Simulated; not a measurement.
# Si3N4 (P6_3/m): Ca_Si, q = −2, part 2 of 2

Wanted: the geometry of Ca_Si at charge −2 in Si3N4 (P6_3/m), and the states that it brings. We take a cell of 126 host atoms with 1 Si taken out and 1 Ca put in.

Plane-wave PAW DFT, PBEsol; relaxation and single points of a defect supercell at fixed charge in a uniform background.

So far: The structure; Geometry, PBEsol.

## 3. Single point

Level of this step: plane-wave PAW DFT, PBEsol; single point of a charged defect supercell on the structure relaxed with PBEsol; PAW set soft_1.

The relaxed structure is kept and the sampling changed to a 2×2×2 shifted mesh. This run also reports how far each state near the gap is spread.

The sampling is now a 2×2×2 shifted mesh.

qm2.point/input.yaml

```yaml
crystal:
  checkpoint: "../qm2.relax.run"
  host: checkpoint
total_charge: -2
basis:
  ecutwfc: 420
  xc_grid: 2
hamiltonian:
  xc: pbesol
  pseudopotentials: { kind: paw, paw: { folder: soft_1 }, xc_functional: pbe }
kpoints:
  mp_grid: { grid: [2, 2, 2], shift: [0.5, 0.5, 0.5] }
scf:
  occupations: { method: fermi_dirac, width: 0.01 }
  max_iter: 60
output:
  forces: true
  eigenvalues: true
  charged_corrections:
    epsilon: [4.29, 4.29, 4.37]
    static_epsilon: [8.29, 8.29, 8.25]
    defect_position: [0.352834, 0.473222, 0.583333]
  eigenstates: { localisation: true }
  populations: true
checkpoint:
  read: "../qm2.relax.run"
  write: "../qm2.point.run"
  compress: false
  write_wavefunctions: false
  write_every: 100000
```

Launch:

```console
dft run input.yaml --threads 4 --pin off --max-ram 15073MiB --backend cpu --events-out ev --progress --plain --runs-dir out
```

Numbers of over 12 decimals in the logs are rounded to 6 here.

The program printed:

```text
[...]
crystal.checkpoint: the structure is that of <dir>, a `relax` run, at its step 8: its result, under pbesol at a charge of -2 e; 126 atoms read, 0 with a starting moment; crystal.structure_sha256 for this input is
[...]
Crystal: 126 atoms, lattice volume = 1318.628 Å³
Basis set: ecut = 420 eV, 25805 PW (Γ), exchange–correlation on 180×180×120 points (8 copies of the dense FFT grid, shifted against one another)
Bands: 418, of which v1, the nominal top of the filled ones, is band 292 counted from 1 (291 counted from 0)
Symmetry: 1 space group operations
[...]
k-points: 4 of 8 (time reversal used)
[...]
Stability of the state it starts from, as read at its close in the unpolarized treatment: not read negative (Ritz values of 1 − χ₀K, real part plus size of imaginary part, from 1.1 to 1.9, by its mixing steps under no symmetry)
[...]
iter 1 solved again at ethr=2.97e-8 eV; its pass at ethr=3.10e-3 eV (dr2=1.73e-4 eV) is discarded
[...]
SCF iter   4: F=-62113.502866 eV  HF=-62113.502866 eV  |F-HF|=2.30e-8  |Δ(HF+E_count)|=   4.77e-8  Δρ=1.12e-6  dr2=2.68e-8  ethr=1.71e-11  ⟨swp⟩=9.0  Hψ=6627  notcnv=0
SCF 1 converged in 4 iterations: F = -62113.502866 eV  dr2 = 2.68e-8
[...]
SCF converged after 4 iterations
Free energy (F): -62113.502866 eV
[...]
Internal energy: -62113.502866 eV  (E = F + TS)
E sigma→0 (E₀):  -62113.502866 eV
Fermi energy:    10.506751 eV
[...]
--- Forces (eV/Å), atoms counted from 1 ---
  atom   1  Si    -0.00186296     0.00284911    -0.00255809
  atom   2  Si     0.01668740    -0.00535985    -0.00193657
  [... 41 atoms left out ...]
  atom  44  Ca     0.01129113    -0.00205380     0.00035850
  [... 11 atoms left out ...]
  atom  56  Si     0.01216321     0.00212310    -0.00244794
  [... 5 atoms left out ...]
  atom  62  N      0.00978826    -0.00871050     0.00222014
  [... 4 atoms left out ...]
  atom  67  N      0.01028568     0.01460082    -0.00021635
  [... 3 atoms left out ...]
  atom  71  N     -0.00925107    -0.00248556     0.01072498
  [... 11 atoms left out ...]
  atom  83  N     -0.01069855    -0.00903666     0.00125600
  [... 2 atoms left out ...]
  atom  86  Si     0.01504604    -0.00433795     0.00443173
  [... 4 atoms left out ...]
  atom  91  Si    -0.00993649    -0.00134699     0.00913469
  [... 21 atoms left out ...]
  atom 113  N     -0.00821823    -0.00616744    -0.01520306
  [... 13 atoms left out ...]
  max |Σ_I F_I| component: 4.14e-5 eV/Å
[...]
F Makov-Payne    = n/a  (the rows are of the electrons' constant alone; dft place-levels tells what screens the charge)
[...]
--- Band table (eV) ---
[...]
[... further k-points left out ...]
--- Löwdin populations: 126 sites ---
  site symbol       q [e]
     0     Si      2.6517
     1     Si      2.6916
  [... 41 atoms left out ...]
    43     Ca      8.2114
  [... 11 atoms left out ...]
    55     Si      2.6905
  [... 5 atoms left out ...]
    61      N      6.0979
  [... 4 atoms left out ...]
    66      N      6.0888
  [... 3 atoms left out ...]
    70      N      6.1031
  [... 11 atoms left out ...]
    82      N      5.9121
  [... 2 atoms left out ...]
    85     Si      2.6917
  [... 4 atoms left out ...]
    90     Si      2.6766
  [... 21 atoms left out ...]
   112      N      6.1031
  [... 13 atoms left out ...]
  spilling = 0.014532 (of n_electrons = 584.000000)
```

It took 3.3 min on 4 threads of Intel Xeon Platinum 8259CL at 2.50GHz (Skylake/Cascade Lake), shared host; peak memory 9 GiB; 12 min of CPU time.

The column dr2 measures how far the density is from self-consistency, as an energy; F and HF (Harris–Foulkes) agree once it is small.

Under PBEsol at a 2×2×2 shifted mesh the largest force component on this structure is 0.02 eV/Å.

From eigenstates.tsv, first k-point; energies on the run's zero. The participation number counts the atoms that a state is spread over, of 126; bands count from 0.

```tsv
spin	band	energy (eV)	occupation	participation	largest share on	share
both	286	7.861	2.00	16.7	N71	0.17
both	287	7.919	2.00	28.3	N62	0.09
both	288	8.039	2.00	16.6	N71	0.13
both	289	8.096	2.00	15.8	N67	0.16
both	290	8.275	2.00	10.3	N62	0.27
both	291	8.370	2.00	5.3	N62	0.40
both	292	12.635	0.00	92.8	Si15	0.02
both	293	12.717	0.00	91.8	Si100	0.03
both	294	12.781	0.00	99.0	Si13	0.03
both	295	12.874	0.00	75.4	Si51	0.03
both	296	12.915	0.00	68.3	Si45	0.03
```

Under PBEsol at the first k-point of a 2×2×2 shifted mesh, the highest filled state is spread over 5 of 126 atoms, and the lowest empty one, 4.26 eV above it, is spread over 93 of 126 atoms.

Valence electrons by atom (Löwdin), nearest atoms first, with the excess over far atoms of the same element, which can also hold differences between inequivalent host sites (the log counts sites from 0):

```tsv
atom	distance from the centre (Å)	electrons	excess
Ca44	0.14	8.211	-
N67	1.98	6.089	0.176
N113	2.13	6.103	0.190
N71	2.13	6.103	0.190
N62	2.17	6.098	0.185
Si86	2.93	2.692	0.039
Si2	2.93	2.692	0.039
N83	3.03	5.912	-0.001
```

From the caveats of place-levels on the PBEsol run of this state at a 2×2×2 shifted mesh, each cut to its opening words:

- charge −2: it parts from the run at its places by a charge that spreads by about 2.7 Å along one vector (1.5 Å or more is wide), by its potential at epsilon [4.29, 4.29, [...]

## 4. Results

```yaml
charge: −2
total_moment: none, the run has no spin polarisation
energy_gained_in_the_first_finished_relaxation_of_this_state_as_set_up: 13.79 eV, from the randomly displaced start
largest_displacement_from_the_ideal_sites: 0.43 Å
neighbours_of_ca44: N 2.09, N 2.09, N 2.11, N 2.12, N 2.90, Si 2.94, Si 2.94, Si 2.98 Å
move_of_ca44_off_its_site: 0.14 Å
highest_filled_state_at_the_first_k_point: spread over 5 of 126 atoms
lowest_empty_state_at_the_first_k_point: 4.26 eV above it, spread over 93 of 126 atoms
```

**Reading.** At charge −2 the cell relaxes by 13.79 eV from its start (a figure that depends in part on that start) in its first finished relaxation; after the last one (PBEsol) atoms stand up to 0.43 Å from the ideal sites; at the first k-point the highest filled state is spread over 5 of 126 atoms and the lowest empty one lies 4.26 eV above it. place-levels (PBEsol) holds charge −2 at 0 μB, and puts (−1/−2) at 0.71 eV above the valence top, with a gap of 4.19 eV. The energy fell by 13.792 eV from the randomly displaced start; against the sites as typed, N62 ends farthest off, by 0.43 Å, once the mean shift is taken out. Against a neutral run at the same places, place-levels reads the difference in charge as wide (2.67 Å where it is widest against the cell, wide from 1.51 Å); the carrier so read can be that of either run. Limits: the images are only 8.7 Å apart; PBEsol makes the gap too small and tends to spread out bound carriers.

[Logs are printed without paths, hosts, clocks, repeated set-up lines and the standing remarks that a program may print on its own settings, such as how far it seeks lower states.]

[Hosts, paths, dates, database ids (printed as entryN), source tags and the programs' standing remarks are cut or masked in the printed files.]

[A defect's name tells the site on which it was built; relaxed atoms can leave that site.]

[For some hosts the program warned that the k-mesh of the response run may be too coarse for force constants and the static dielectric constant; such warnings are not shown here.]
